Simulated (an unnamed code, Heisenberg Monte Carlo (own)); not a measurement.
## EuO: checking a spin model with pencil and paper

Given the computed couplings of EuO, work out by hand what they imply, and check the program's own numbers.

Main program and level: unnamed code; PBEsol with U = 6 eV on Eu f; plane-wave spin-polarised DFT, collinear, default PAW files, exchange couplings from one run's states.

**What experiment says.**

“Growth of EuO single crystals at reduced temperatures” (2016, arxiv:1611.07465) quotes from earlier work for EuO, rock salt (undoped EuO, earlier literature): ordering temperature (Curie temperature of pristine EuO) 69 K [literature value quoted for comparison].

In doubt: couplings from runs with rigid moments are approximate, which bears on exchange couplings and what follows from them.

**1. Set-up**

The structure is cubic, space group Fm-3m (No. 225). Conventional cell: a = 5.144 Å, b = 5.144 Å, c = 5.144 Å, α = 90.00°, β = 90.00°, γ = 90.00°. Nearest to Eu lie 6 O at 2.57 Å. Nearest to O lie 6 Eu at 2.57 Å. Farther neighbours and most contacts between anions are not listed.

**2. Given**

File input.yaml:

```yaml
crystal:
  lattice:
    - [0.0, 2.57195, 2.57195]
    - [2.57195, 0.0, 2.57195]
    - [2.57195, 2.57195, 0.0]
  atoms:
    - { symbol: Eu, position: [0.0, 0.0, 0.0], spin: 6.8 }
    - { symbol: O, position: [0.5, 0.5, 0.5] }
magnetization:
  spin_polarized: true
kpoints:
  mp_grid: { grid: [10, 10, 10] }
  band_path:
    path:
      - [0.0, 0.0, 0.0]
      - [0.5, 0.0, 0.5]
      - [0.625, 0.25, 0.625]
      - [0.375, 0.375, 0.75]
      - [0.0, 0.0, 0.0]
      - [0.5, 0.5, 0.5]
      - [0.5, 0.25, 0.75]
    npoints: 11
hamiltonian:
  xc: pbesol
  hubbard:
    sites: [{ species: Eu, l: f, u_eff: 6.0 }]
    projectors: ortho-atomic
scf:
  occupations: { method: fermi_dirac, width: 0.1 }
  lower_state_search: "off"
output:
  write_bands: true
  eigenstates:
    nscf_kmesh: { grid: [10, 10, 10] }
    top_band: c36
    exchange_couplings: { magnetic: [{ species: Eu }] }
checkpoint:
  read: ground.run
```

The run is started by

```console
$ dft run input.yaml --threads 4 --pin off --max-ram 8192MiB --backend cpu --events-out ev --progress --plain --runs-dir out
```

Numbers of over 12 decimals in the logs are rounded to 6 here.

The program printed:

```text
[...]
k-point 1 ↑: bands = [... 8 lower, 11.4308, 11.8378, 11.8378, 11.8743, 12.4234, 12.4988, 12.4988, 14.1449, ... 3 higher]
  k-point 2 ↑: bands = [... 8 lower, 11.4667, 11.7578, 11.7578, 11.8768, 12.1556, 12.2417, 12.2417, 15.3307, ... 3 higher]
  k-point 46 ↓: bands = [... 8 lower, 15.5235, 17.3940, 19.2460, 21.8192, 21.9833, 22.0628, 22.2955, 22.3060, ... 3 higher]
Occupation matrices written to <dir>
[key lines of the parts left out:]
SCF converged after 2 iterations
Magnetization: 7.0000 μB (15.0000 up, 8.0000 down)
Free energy (F): -9227.954516 eV
Fermi energy:    12.841373 eV
```

Elapsed: 23 s, on 4 threads of Intel Xeon 6975P-C (Granite Rapids), shared host; peak memory 1.4 GiB; 79 s of CPU time.

This run about the ferromagnetic state, at constrained moments, gave the couplings below. The convention is E = −Σ J_ij e_i·e_j over ordered pairs of unit vectors, so every pair counts twice and J > 0 favours parallel moments. The Eu atoms that carry the moments see the same couplings, so one of them stands for all; s is +1 for neighbours whose moment is parallel in this state and −1 for opposed ones.

```
distance (Å)  neighbours z   s  J (meV)
        3.64            12  +1     1.51
        5.14             6  +1    0.421
        6.30            24  +1   0.0181
        7.27            12  +1   0.0173
        8.13            24  +1   0.0174
```

Shells beyond 8.13 Å are left out: from this cut on the running sum stays, over the next shells, within 2.5 % of the sum out to 10.9 Å, so closeness to the program's value is partly built in; the exercise shows the formula.

**3. Mean-field temperature**

In mean field each spin sees h = 2 J₀ m along its own direction, with J₀ = Σ z s J (the 2 comes from counting each pair twice). For classical unit spins m = coth x − 1/x with x = h/k_BT, which is x/3 for small x, so order sets in at k_BT = 2 J₀/3.

| distance (Å) | z × s × J | term (meV) | running J₀ (meV) | 2 J₀/3k_B (K) |
| --- | --- | --- | --- | --- |
| 3.64 | 12 × (+1) × (1.51) | 18.1 | 18.1 | 140 |
| 5.14 | 6 × (+1) × (0.421) | 2.53 | 20.6 | 160 |
| 6.30 | 24 × (+1) × (0.0181) | 0.434 | 21.1 | 163 |
| 7.27 | 12 × (+1) × (0.0173) | 0.208 | 21.3 | 165 |
| 8.13 | 24 × (+1) × (0.0174) | 0.418 | 21.7 | 168 |

With k_B = 0.08617 meV/K: T = 2 × 21.71 / (3 × 0.08617) = 168 K. The program, summing all shells, gives 170 K.

**4. A magnon energy**

A small precession e_i ∝ exp(iq·R_i) about the ferromagnet obeys ħω(q) = (2g/μ)[J(0) − J(q)], without damping, with g = 2, μ = 6.999 the moment in Bohr magnetons that a rotation carries, and J(q) = Σ J cos(q·R). At the point W, q = (0.500, 0.250, 0.750) in fractions of the reciprocal vectors:

| distance (Å) | z | Σ cos(q·R) | (z − Σ cos) × J (meV) |
| --- | --- | --- | --- |
| 3.64 | 12 | -4.00 | 24.2 |
| 5.14 | 6 | 2.00 | 1.68 |
| 6.30 | 24 | 8.00 | 0.290 |
| 7.27 | 12 | -4.00 | 0.277 |
| 8.13 | 24 | -8.00 | 0.557 |

The sum is 27.0 meV, so ħω = 4 × 26.97 / 6.999 = 15.4 meV. The program's branch has 15.5 meV there.

**5. Spin-wave stiffness**

For small q, 1 − cos(q·R) ≈ (q·R)²/2, and the mean over directions gives q²R²/6. So ħω = D q² with D = (4/μ) Σ z J R²/6 = 34.5 meV Å² from the listed shells; the program's fit gives 37.1 meV Å². The weight R² lets far shells count more here than in J₀, so the short table is less accurate for D.

**6. Energies of other orders**

The energy of a collinear order is −Σ z s J a spin, with the signs s of that order. Summed by program over every pair out to 10.9 Å, against the free energies of self-consistent runs at a smearing of 0.1 eV (meV a magnetic atom, above «ferro +»; q in fractions of the reciprocal vectors of the smallest cell):

| typed order | from the couplings | self-consistent | largest moment (μB) |
| --- | --- | --- | --- |
| antiferro q=(0,0,1/2) +− | 24.2 | 23.6 | 6.75 |
| antiferro q=(0,1/2,1/2) +− | 25.5 | 24.7 | 6.74 |

**7. What came out**

- J₀ from the table: 21.7 meV
- mean-field temperature by hand: 168 K
- mean-field temperature of the program: 170 K
- magnon at W, by hand and by the program: 15.4 and 15.5 meV
- spin-wave stiffness, by hand and by the program: 34.5 and 37.1 meV Å²

**Reading.** The table gives J₀ = 21.7 meV and a mean-field temperature of 168 K, 1.1 % from the program's value. Summed by distance, the neighbours at 3.64 Å support the order most, with 18.1 meV. The couplings miss the energies of the other orders by up to 3 %; leaving out the last 1 Å of pairs moves the sums by up to 0.0573 meV. Fluctuations lower the estimate: 137 K by Tyablikov, 132 K by Monte Carlo (own code), smoothed heat-capacity peak and 146 K by its susceptibility peak, against 170 K in mean field. Possible causes of the miss against experiment: the U used is a customary value (see the range over U).

What this leaves open: The temperatures are classical; the common factor (S+1)/S = 1.3 would raise each of them and widen every miss. On simple test lattices, Monte Carlo cells of this size put the heat-capacity peak about 5 % under the transition. Couplings at another state differ pair by pair by 28 % of their summed size (both at rigid moments); this tests the other formula, not the couplings tabled. In sibling runs with other settings (the kind of rotation, the Hubbard U, the functional and Hund's J; 1 of 6 at rigid moments) the mean-field temperature, where this order stays the lowest by its couplings, runs from 119 to 250 K. This exercise is set only for crystals whose listed pairs give the program's mean-field value within 4 %, so that agreement is no test of the method. Temperatures are for classical spins of fixed length. Couplings of f moments are uncertain: rigid ones can be several times the constrained ones, and both can miss. The cell is a database entry; whether it is the phase that this substance takes at low temperature was not checked, so the results belong to this structure alone. Left out of this account: 1 Monte Carlo run that failed a check (kept pairs that miss the full mean field or do not join the spins in all directions, a cold end out of equilibrium, or a doubtful anisotropy). The program's own search for lower states was off in the run that this rests on. The 4f shell is half filled, so it carries no orbital moment to first order.

Comparison with the measured values:

```
                quantity  measured  mean field, by hand      Tyablikov  Monte Carlo (own code), smoothed heat-capacity peak  its susceptibility peak
ordering temperature (K)        69       168 (+143.4 %)  137 (+98.8 %)                                        132 (+90.8 %)           146 (+112.1 %)
```

Measured values from arxiv:1611.07465 (2016).

**Verdict.** For the ordering temperature, of the levels listed nearest comes Monte Carlo (own code), smoothed heat-capacity peak (+90.8 %) and farthest mean field, by hand (+143.4 %). No cell relaxation is part of this session.

[Logs and program files are shortened in this print: banners, set-up blocks, solver, clock and traceback lines can be left out without a mark of their own.]

[Logs are printed without paths, hosts, clocks, repeated set-up lines and the standing remarks that a program may print on its own settings, such as how far it seeks lower states.]

[Hosts, paths, dates, database ids (printed as entryN), source tags and the programs' standing remarks are cut or masked in the printed files.]

[Where a cell is said to come from a database of computed structures, the database is the Materials Project.]
